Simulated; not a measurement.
# Cost against accuracy in the optics of CdHSCl (model structure), part 2 of 2

Aim: to see which settings the spectrum of CdHSCl (model structure) depends on, and what each costs. The cell was made here by substitution or stacking, whether or not such a phase is known.

DFT, PBE, plane-wave PAW, default files, scalar-relativistic, independent-particle optical response without local fields.

So far. Step 4 (Scissors of 1 eV): The static polarisability goes from 1.62 to 1.42 Å, the least direct gap goes from 2.80 to 3.80 eV, the onset goes from 2.81 to 3.80 eV and the strongest peak goes from 5.71 to 6.71 eV, at about the same cost.

## (7) Line width, 0.2 eV

Only the lines' width or shape changes, not the transitions.

This step: DFT, PBE, plane-wave PAW, default files, scalar-relativistic, independent-particle optical response without local fields.

File input.yaml:

```yaml
crystal:
  lattice:
    - [4.0905981301, 0.0, 0.0]
    - [2.045299065, 3.5425618973, 0.0]
    - [0.0, 0.0, 31.3942088493]
  atoms:
    - { symbol: Cd, position: [0.0, 0.0, 0.296984969] }
    - { symbol: Cl, position: [0.3333333333, 0.3333333333, 0.2521567381] }
    - { symbol: S, position: [0.6666666667, 0.6666666667, 0.3365118415] }
    - { symbol: H, position: [0.6666666667, 0.6666666667, 0.3795990557] }
  periodic: [true, true, false]
kpoints:
  mp_grid: { grid: [8, 8, 1] }
scf:
  occupations: { method: fixed }
hamiltonian:
  xc: pbe
  pseudopotentials: { kind: paw }
output:
  optics:
    e_range: [0, 15]
    de: 0.05
    sigma: 0.2
    nscf_kmesh: { grid: [13, 13, 1] }
    bands: { spectra_wanted_up_to: 15 }
```

On the command line:

```console
dft run input.yaml --threads 4 --pin off --max-ram 8192MiB --backend cpu --events-out ev --progress --plain --runs-dir out
```

Numbers of over 12 decimals in the logs are rounded to 6 here.

Output:

```text
[...]
Crystal: 4 atoms, lattice volume = 454.940 Å³
Basis set: ecut = 420 eV, 8841 PW (Γ)
Bands: 21, of which v1, the nominal top of the filled ones, is band 17 counted from 1 (16 counted from 0)
[...]
k-points: 10 of 64 (time reversal used)
[...]
SCF 1 converged in 11 iterations: F = -10254.131247 eV  dr2 = 4.10e-12
[...]
SCF converged after 11 iterations
Free energy (F): -10254.131247 eV
[...]
Fermi energy:    -6.216003 eV
[...]
(head of the table of spectra)
# eps_inf(xx yy zz) = 1.649902 1.649902 1.556029
# eps_inf_bands = all
# eps_inf_summed_bands(xx yy zz) = 1.629249 1.629249 1.536125
# eps_inf_completed(xx yy zz) = 1.649902 1.649902 1.556029
# k_sum = mesh_cells
# eps2_relative_error = 0.0078
# eps_inf_relative_error = 0.0048
# f_sum_n_eff(xx yy zz) = 15.996661 15.996661 16.295186 of n_electrons = 34.000000
# f_sum_n_eff_momentum_only(xx yy zz) = 17.812521 17.812521 18.104535
# n_bands = 88
# n_bands_set_by = photon_energy
# valid_up_to_ev = 20.299814
# evaluated_top_ev = 124.600000
# all_electron_strengths = true
# band_completion = completed
# lanczos_steps = 6
# wanted_up_to_ev = 15.000000
# change_inside_cells = 0.0002 (estimated)
```

It took 2.4 min on 4 threads of AMD EPYC 7R43, shared host; peak memory 1.6 GiB; 8.6 min of CPU time.

Read-outs, printed or worked out from the files:

```
static polarisability along x                         : 1.624 Å
onset (0.5 % absorbance, or the direct gap if higher) : 2.842 eV
strongest absorbance peak                             : 5.749 eV
peak absorbance                                       : 12.02 %
least direct gap on the mesh                          : 2.802 eV
bands summed                                          : 88
spectra valid up to                                   : 20.30 eV
program's estimate of the k-sum error in Im epsilon   : 0.78 %
electrons in the f-sum                                : 16.00
```

The absorbance of the free sheet has structure finer than the step of the table below, so its rows give means over 0.5 eV, whole bins alone (the curve runs from 0 to 15 eV). Peaks (eV: height): base run 5.70: 16.7, 6.50: 12.6, 7.10: 9.47, 7.60: 9.63, 8.90: 11.1, 10.10: 9.78, 10.90: 9.93; line width, 0.2 eV 5.75: 12.0, 8.80: 9.24, 9.55: 8.32, 10.85: 8.31, 13.25: 7.48.

The runs together. Table of absorbance of the free sheet by photon energy; means over each step:

```csv
photon energy (eV),base run (%),"line width, 0.2 eV (%)"
2.0,0,0
2.5,0.00318,0.0591
3.0,0.698,0.633
3.5,0.684,0.795
4.0,2.90,2.72
4.5,3.73,3.92
5.0,5.96,5.87
5.5,9.17,8.97
6.0,9.92,10.2
6.5,9.86,9.68
7.0,7.81,7.91
7.5,7.83,7.89
8.0,7.62,7.65
8.5,8.18,8.26
9.0,7.96,8.00
9.5,8.07,7.81
10.0,7.24,7.47
10.5,7.79,7.91
11.0,7.74,7.76
11.5,6.96,6.96
12.0,6.60,6.45
12.5,5.94,5.98
13.0,6.53,6.53
13.5,6.23,6.32
14.0,4.94,4.93
14.5,4.65,4.64
```

The static polarisability stays at 1.62 Å, the least direct gap stays at 2.80 eV, the onset goes from 2.81 to 2.84 eV and the strongest peak goes from 5.71 to 5.75 eV, at about the same cost.

## (8) Functional LDA

The cell stays as it is, so only the potential changes with the functional.

This step: DFT, LDA, plane-wave PAW, default files, scalar-relativistic, independent-particle optical response without local fields.

input.yaml, as its differences from that of step 7:

```diff
@@ -16,3 +16,3 @@
 hamiltonian:
-  xc: pbe
+  xc: lda
   pseudopotentials: { kind: paw }
@@ -22,3 +22,3 @@
     de: 0.05
-    sigma: 0.2
+    sigma: 0.05
     nscf_kmesh: { grid: [13, 13, 1] }
```

Output:

```text
[...]
Crystal: 4 atoms, lattice volume = 454.940 Å³
Basis set: ecut = 420 eV, 8841 PW (Γ)
Bands: 21, of which v1, the nominal top of the filled ones, is band 17 counted from 1 (16 counted from 0)
[...]
k-points: 10 of 64 (time reversal used)
[...]
SCF 1 converged in 12 iterations: F = -10048.987722 eV  dr2 = 1.17e-12
[...]
SCF converged after 12 iterations
Free energy (F): -10048.987722 eV
[...]
Fermi energy:    -6.361956 eV
[...]
(head of the table of spectra)
# eps_inf(xx yy zz) = 1.704772 1.704772 1.582234
# eps_inf_bands = all
# eps_inf_summed_bands(xx yy zz) = 1.683460 1.683460 1.561684
# eps_inf_completed(xx yy zz) = 1.704772 1.704772 1.582234
# k_sum = mesh_cells
# eps2_relative_error = 0.0014
# eps_inf_relative_error = 0.0048
# f_sum_n_eff(xx yy zz) = 15.903322 15.903322 16.194198 of n_electrons = 34.000000
# f_sum_n_eff_momentum_only(xx yy zz) = 17.779768 17.779768 18.078223
# n_bands = 84
# n_bands_set_by = photon_energy
# valid_up_to_ev = 20.405981
# evaluated_top_ev = 123.150000
# all_electron_strengths = true
# band_completion = completed
# lanczos_steps = 6
# wanted_up_to_ev = 15.000000
# change_inside_cells = 0.0002 (estimated)
```

The job ended after 2.6 min (4 threads; peak memory 1.5 GiB; 9.5 min of CPU time).

Read-outs, printed or worked out from the files:

- static polarisability along x: 1.761 Å
- onset (0.5 % absorbance, or the direct gap if higher): 2.581 eV
- strongest absorbance peak: 5.511 eV
- peak absorbance: 17.02 %
- least direct gap on the mesh: 2.575 eV
- bands summed: 84
- spectra valid up to: 20.41 eV
- program's estimate of the k-sum error in Im epsilon: 0.14 %
- electrons in the f-sum: 15.90

The absorbance of the free sheet has structure finer than the step of the table below, so its rows give means over 0.5 eV, whole bins alone (the curve runs from 0 to 15 eV). Peaks (eV: height): base run 5.70: 16.7, 6.50: 12.6, 7.10: 9.47, 7.60: 9.63, 8.90: 11.1, 10.10: 9.78, 10.90: 9.93; functional LDA 5.50: 16.9, 6.30: 12.7, 7.05: 10.2, 8.65: 11.0, 9.55: 9.83, 10.00: 10.1, 10.75: 9.61.

The runs together. Table of absorbance of the free sheet by photon energy; means over each step:

```csv
photon energy (eV),base run (%),functional LDA (%)
2.0,0,0
2.5,0.00318,0.302
3.0,0.698,0.744
3.5,0.684,1.24
4.0,2.90,3.50
4.5,3.73,4.89
5.0,5.96,7.10
5.5,9.17,11.1
6.0,9.92,9.11
6.5,9.86,9.49
7.0,7.81,7.79
7.5,7.83,8.13
8.0,7.62,7.17
8.5,8.18,8.92
9.0,7.96,7.14
9.5,8.07,8.04
10.0,7.24,7.67
10.5,7.79,7.91
11.0,7.74,7.23
11.5,6.96,6.40
12.0,6.60,6.24
12.5,5.94,5.87
13.0,6.53,6.51
13.5,6.23,5.53
14.0,4.94,4.59
14.5,4.65,4.52
```

The static polarisability goes from 1.62 to 1.76 Å, the least direct gap goes from 2.80 to 2.58 eV, the onset goes from 2.81 to 2.58 eV and the strongest peak goes from 5.71 to 5.51 eV, at about the same cost.

## (9) The ladder

Missteps, static runs and runs along another axis are left out of this table.

Times are for 4 threads of AMD EPYC 7R43, shared host. The runs compared:

```csv
no.,run,static polarisability along x (Å),least direct gap on the mesh (eV),"onset (0.5 % absorbance, or the direct gap if higher) (eV)",strongest absorbance peak (eV),time,memory (GiB)
1,spectrum,1.623,2.802,2.812,5.712,2.7 min,1.6
2,scissors of 1 eV,1.415,3.802,3.802,6.712,2.8 min,1.5
3,"line width, 0.2 eV",1.624,2.802,2.842,5.749,2.4 min,1.6
4,functional LDA,1.761,2.575,2.581,5.511,2.6 min,1.5
```

## (10) Results

* static polarisability along x: 1.62 Å
* onset (0.5 % absorbance, or the direct gap if higher): 2.81 eV
* strongest absorbance peak: 5.71 eV
* peak absorbance: 16.8 %

**Reading.** The static polarisability, missteps apart, moves most in “scissors of 1 eV” (-13 %) and “functional LDA” (+8 %). It changes by under 1 % in “line width, 0.2 eV”. In the base run the highest peak of the absorbance is 16.8 % of normally incident light, at 5.71 eV (E ∥ x, up to 15 eV). Across the runs of step 9 the static polarisability along x runs from 1.42 Å (scissors of 1 eV) to 1.76 Å (functional LDA). Excitons and phonon-assisted transitions are missing, and so are local fields; PBE gaps are as a rule too small, which pulls the onset down and the polarisability up. In the base run ε includes the program's bounded estimate of what the bands above those summed add. In the base run the cell is 31.4 Å high, and the in-plane polarisability is (ε − 1) times that height over 4π; a run in another cell uses its own height. Besides steps told in other documents, this task had 1 step that ran out of time; those not told in a step above aren't shown.

[Logs are printed without paths, hosts, clocks, repeated set-up lines and the standing remarks that a program may print on its own settings, such as how far it seeks lower states.]

[Hosts, paths, dates, database ids (printed as entryN), source tags and the programs' standing remarks are cut or masked in the printed files.]
